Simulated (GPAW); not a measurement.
# Na2S (Fm-3m): the Na K absorption edge

How does the Na K edge of Na2S (Fm-3m) move when the bonds are compressed or stretched?

Calculated with GPAW 26.7.0; X-ray absorption from dipole matrix elements to empty bands, plane-wave PAW PBE.

The database entry behind the starting cell differs from later determinations by our own check (about 0.15 % long), so it need not match the best structure at ambient conditions.

## Step 1: The starting structure

Symmetry: Fm-3m, No. 225, cubic system. The conventional cell has a = 6.547 Å, b = 6.547 Å, c = 6.547 Å, α = 90.00°, β = 90.00°, γ = 90.00°. S has 8 Na at 2.83 Å nearest. Nearest to Na lie 4 S at 2.83 Å. Farther neighbours and most contacts between anions are not listed.

## Step 2: Ground state of the crystal

A plain self-consistent run shows whether there is a gap, which decides the set-up of the core-hole run.

scf.py reads:

```python
import numpy as np
from ase import Atoms
from ase.parallel import parprint, paropen
from gpaw import GPAW, PW, FermiDirac, Mixer, MixerDif, setup_paths
from gpaw.test import gen
setup_paths.insert(0, '.')
gen('Na', name='nch1s', xcname='PBE', corehole=(1, 0, 0), write_xml=True)
from gpaw.mpi import world
world.barrier()

atoms = Atoms('SNa2',
    cell=[[0, 3.2735, 3.2735],
     [3.2735, 0, 3.2735],
     [3.2735, 3.2735, 0]],
    scaled_positions=[[0, 0, 0],
     [0.75, 0.75, 0.75],
     [0.25, 0.25, 0.25]],
    pbc=True)
atoms.calc = calc = GPAW(legacy_gpaw=True, mode=PW(500), xc='PBE', setups={1: 'nch1s'},
    kpts={'size': (7, 7, 7), 'gamma': True}, occupations=FermiDirac(0.05),
    charge=0, mixer=Mixer(0.1, 5, 50), maxiter=150,
    convergence={'density': 0.0001}, txt='scf.txt')
energy = atoms.get_potential_energy() + calc.get_reference_energy()
ef = calc.get_fermi_level()
out = dict(energy=energy, fermi=ef, forces=atoms.get_forces().tolist())
parprint(f'all-electron energy {energy:.4f} eV, Fermi level {ef:.4f} eV')
ev = np.array([[calc.get_eigenvalues(k, s) for k in range(len(calc.get_ibz_k_points()))] for s in range(calc.get_number_of_spins())])
out['homo'], out['lumo'], out['counts'] = ev[ev < ef].max(), ev[ev > ef].min(), sorted(set((ev < ef).sum((0, 2)).tolist()))
out['filled'] = (ev[:, 0] < ef).sum(1).tolist()
import json
with paropen('out.json', 'w') as f:
    json.dump(out, f)
```

Started as:

```sh
$ OMP_NUM_THREADS=1 mpirun -n 2 gpaw python scf.py
```

Numbers of over 12 decimals in the logs are rounded to 6 here.

What it wrote:

```text
Input parameters:
  convergence: {density: 0.0001}
  kpts: {gamma: True,
         size: (7, 7, 7)}
  maxiter: 150
  mixer: {backend: pulay,
          beta: 0.1,
          method: separate,
          nmaxold: 5,
          weight: 50}
  mode: {ecut: 500.0,
         name: pw}
  occupations: {fixmagmom: False,
                name: fermi-dirac,
                width: 0.05}
  setups: {1: nch1s}
  xc: PBE

Initialize ...

[... PAW data sets ...]

Reference energy: -19694.841075  # eV

Spin-paired calculation

[... convergence settings ...]
Symmetries present (total): 24
  [... symmetry matrices ...]

343 k-points: 7 x 7 x 7 Monkhorst-Pack grid
20 k-points in the irreducible part of the Brillouin zone
       k-points in crystal coordinates                weights
   0:     0.00000000    0.00000000    0.00000000          1/343
   1:     0.14285714    0.14285714    0.00000000          6/343
   2:     0.14285714    0.14285714    0.14285714          8/343
   3:     0.28571429    0.14285714    0.14285714         12/343
   4:     0.28571429    0.28571429    0.00000000          6/343
   5:     0.28571429    0.28571429    0.14285714         24/343
   6:     0.28571429    0.28571429    0.28571429          8/343
   7:     0.42857143   -0.28571429   -0.28571429         12/343
   8:     0.42857143    0.28571429   -0.42857143         48/343
   9:     0.42857143    0.28571429   -0.28571429         24/343
          ...
  19:     0.42857143    0.42857143    0.42857143          8/343

Wave functions: Plane wave expansion
  Cutoff energy: 500.000 eV
  Number of coefficients (min, max): 1760, 1807
  Pulay-stress correction: 0.000000 eV/Ang^3 (de/decut=0.000000)
  Using FFTW library
  Wavefunction extrapolation:
    Improved wavefunction reuse through dual PAW basis

Occupation numbers: Fermi-Dirac:
  width: 0.0500  # eV

Eigensolver
   Davidson(niter=2)

Densities:
  Coarse grid: 24*24*24 grid
  Fine grid: 48*48*48 grid
  Total Charge: 0.000000

Density mixing:
  Method: separate
  Backend: pulay
  Linear mixing parameter: 0.1
  old densities: 5
  Width of damping distribution: 1.1
  Damping of long wavelength oscillations: 50

[... Hamiltonian set-up ...]
Number of atoms: 3
Number of atomic orbitals: 18
Number of bands in calculation: 16
Number of valence electrons: 20
Bands to converge: occupied

... initialized

Initializing position-dependent things.

Density initialized from atomic densities
Creating initial wave functions:
  16 bands from LCAO basis set

                      Na

            Na

       S

Atomic positions and initial magnetic moments

Positions:
   0 S      0.000000    0.000000    0.000000    ( 0.0000,  0.0000,  0.0000)
   1 Na     4.910250    4.910250    4.910250    ( 0.0000,  0.0000,  0.0000)
   2 Na     1.636750    1.636750    1.636750    ( 0.0000,  0.0000,  0.0000)

Unit cell:
           periodic     x           y           z      points  spacing
  1. axis:    yes    0.000000    3.273500    3.273500    24     0.1575
  2. axis:    yes    3.273500    0.000000    3.273500    24     0.1575
  3. axis:    yes    3.273500    3.273500    0.000000    24     0.1575

  Lengths:   4.629428   4.629428   4.629428
  Angles:   60.000000  60.000000  60.000000

Effective grid spacing dv^(1/3) = 0.1718

iter:   1   -10.401039
iter:   2   -10.218656   -1.88  -1.14
iter:   3    -9.981719   -2.03  -1.21
iter:   4    -9.985676   -2.96  -1.48
iter:   5    -9.991353c  -3.46  -1.84
iter:   6    -9.991325c  -4.58  -2.84
iter:   7    -9.991388c  -5.02  -2.92
iter:   8    -9.991390c  -6.03  -3.41
iter:   9    -9.991375c  -5.27  -3.27
iter:  10    -9.991375c  -6.88  -4.35c
iter:  11    -9.991375c  -8.05c -4.64c

Converged after 11 iterations.

Dipole moment: (0.000000, 0.000000, 0.000000) |e|*Ang

Energy contributions relative to reference atoms: (reference = -19694.841075)

Kinetic:        +12.319363
Potential:      -11.428659
External:        +0.000000
XC:             -10.876372
Entropy (-ST):   -0.000000
Local:           -0.005707
SIC:             +0.000000
--------------------------
Free energy:     -9.991375
Extrapolated:    -9.991375

Showing only first 2 kpts
 Kpt  Band  Eigenvalues  Occupancy
  0     8      0.26715    2.00000
  0     9      0.26715    2.00000
  0    10      2.75624    0.00000
  0    11      7.99325    0.00000

  1     8      0.17340    2.00000
  1     9      0.17340    2.00000
  1    10      3.52680    0.00000
  1    11      7.55726    0.00000

Fermi level: 1.34054

Gap: 2.489 eV
Transition (v -> c):
  (s=0, k=0, n=9, [0.00, 0.00, 0.00]) -> (s=0, k=0, n=10, [0.00, 0.00, 0.00])
No difference between direct/indirect transitions

Forces in eV/Ang:
  0 S    -0.00000   -0.00000    0.00000
  1 Na   -0.00000    0.00000   -0.00000
  2 Na    0.00000   -0.00000   -0.00000
Scalar-relativistic atomic PBE calculation for Na (Sodium, Z=11)
Core hole in 1s state (1s occupation: 2.0)
450 radial gridpoints.
|------------------------------------------------|
|------------------------------------------------|
[... the atom generator's iteration count ...]

Energy contributions:
-------------------------
Kinetic:     +162.450211
XC:           -14.303683
Potential:   -310.527477
-------------------------
Total:       -162.380949

state      eigenvalue         ekin         rmax
-----------------------------------------------
1s^2.0 :   -37.985341    56.398851        0.093
2s^2.0 :    -2.085503     6.845256        0.607
2p^6.0 :    -1.053663     5.936542        0.542
3s^1.0 :    -0.100834     0.342748        3.323
3p^0.0 :    -0.027321     0.152607        4.916
-----------------------------------------------
(units: Bohr and Hartree)

Generating PAW setup
Kinetic energy of the core from tauc = 126.685197
Cutoffs:
rc(s)=2.270
rc(p)=2.300
rc(d)=2.340
rc(vbar)=2.330
rc(comp)=2.230
rc(nct)=2.340

Kinetic energy of the core states: 126.488213
Charge: 0.0
Core electrons: 4.0
Valence electrons: 7.0
Pseudo-core charge: 0.139464
Shape function alpha=2.011
Pseudo-electron charge 1.878602
state    eigenvalue         norm
--------------------------------
3s(1) :    -0.100834     0.998235
*s    :     0.899166
2p(6) :    -1.053663     0.123484
3p(0) :    -0.027321     0.995261
*d    :     0.000000
--------------------------------

Diagonalizing with gridspacing h=0.050

state   all-electron     PAW
-------------------------------
3s:      -0.100834    -0.100842
2p:      -1.053663    -1.053929
*d:                    0.024241
*f:                    0.059215
-------------------------------
all-electron energy -19704.8325 eV, Fermi level 1.3405 eV
```

It took 6.4 s on 2 MPI ranks of Arm Neoverse V2, shared host; peak memory 0.18 GiB; 13 s of CPU time.

The mesh shows a gap of 2.49 eV, so the hole is first treated in a charged cell, without the excited electron.

## Step 3: Supercell without a hole, the energy reference

The photon energy needs a difference of total energies, so the cell and mesh of the coming hole run are first run without a hole.

scf.py: that of step 2 with these lines changed.

```diff
@@ -10,12 +10,21 @@
 
-atoms = Atoms('SNa2',
-    cell=[[0, 3.2735, 3.2735],
-     [3.2735, 0, 3.2735],
-     [3.2735, 3.2735, 0]],
+atoms = Atoms('S4Na8',
+    cell=[[0, 0, 6.547],
+     [6.547, 0, 0],
+     [0, 6.547, 0]],
     scaled_positions=[[0, 0, 0],
+     [0, 0.5, 0.5],
+     [0.5, 0.5, 0],
+     [0.5, 0, 0.5],
      [0.75, 0.75, 0.75],
-     [0.25, 0.25, 0.25]],
+     [0.75, 0.25, 0.25],
+     [0.25, 0.25, 0.75],
+     [0.25, 0.75, 0.25],
+     [0.25, 0.25, 0.25],
+     [0.25, 0.75, 0.75],
+     [0.75, 0.75, 0.25],
+     [0.75, 0.25, 0.75]],
     pbc=True)
-atoms.calc = calc = GPAW(legacy_gpaw=True, mode=PW(500), xc='PBE', setups={1: 'nch1s'},
-    kpts={'size': (7, 7, 7), 'gamma': True}, occupations=FermiDirac(0.05),
+atoms.calc = calc = GPAW(legacy_gpaw=True, mode=PW(500), xc='PBE', setups={4: 'nch1s'},
+    kpts={'size': (3, 3, 3), 'gamma': True}, occupations=FermiDirac(0.02),
     charge=0, mixer=Mixer(0.1, 5, 50), maxiter=150,
```

What it wrote:

```text
Input parameters:
  convergence: {density: 0.0001}
  kpts: {gamma: True,
         size: (3, 3, 3)}
  maxiter: 150
  mixer: {backend: pulay,
          beta: 0.1,
          method: separate,
          nmaxold: 5,
          weight: 50}
  mode: {ecut: 500.0,
         name: pw}
  occupations: {fixmagmom: False,
                name: fermi-dirac,
                width: 0.02}
  setups: {4: nch1s}
  xc: PBE

Initialize ...

[...]
3s(1) :    -0.100834     0.998235
*s    :     0.899166
2p(6) :    -1.053663     0.123484
3p(0) :    -0.027321     0.995261
*d    :     0.000000
--------------------------------

Diagonalizing with gridspacing h=0.050

state   all-electron     PAW
-------------------------------
3s:      -0.100834    -0.100842
2p:      -1.053663    -1.053929
*d:                    0.024241
*f:                    0.059215
-------------------------------
all-electron energy -78819.3292 eV, Fermi level 0.7105 eV
[key lines of the parts left out:]
Converged after 12 iterations.
Dipole moment: (0.000000, 0.000000, 0.000000) |e|*Ang
Free energy:    -39.965459
Fermi level: 0.71054
```

Run time: 23 s. Hardware: 2 MPI ranks; peak memory 0.3 GiB.

Reference energy: -78819.329 eV with the cores included.

[end of part 1 of 3]

[Banner, clock and machine lines of the logs are left out without a mark of their own.]

[Logs are printed without paths, hosts, clocks, repeated set-up lines and the standing remarks that a program may print on its own settings, such as how far it seeks lower states.]

[Hosts, paths, dates, database ids (printed as entryN), source tags and the programs' standing remarks are cut or masked in the printed files.]

[Lists of maxima count a maximum above −3 eV only where it reaches 4 % of the highest in the window and stands out from its surroundings by 2 % of it (1.5 % where it reaches 55 %); shoulders and weaker maxima are passed over, and of the rest the first, up to two pre-edge ones and the few strongest are named.]
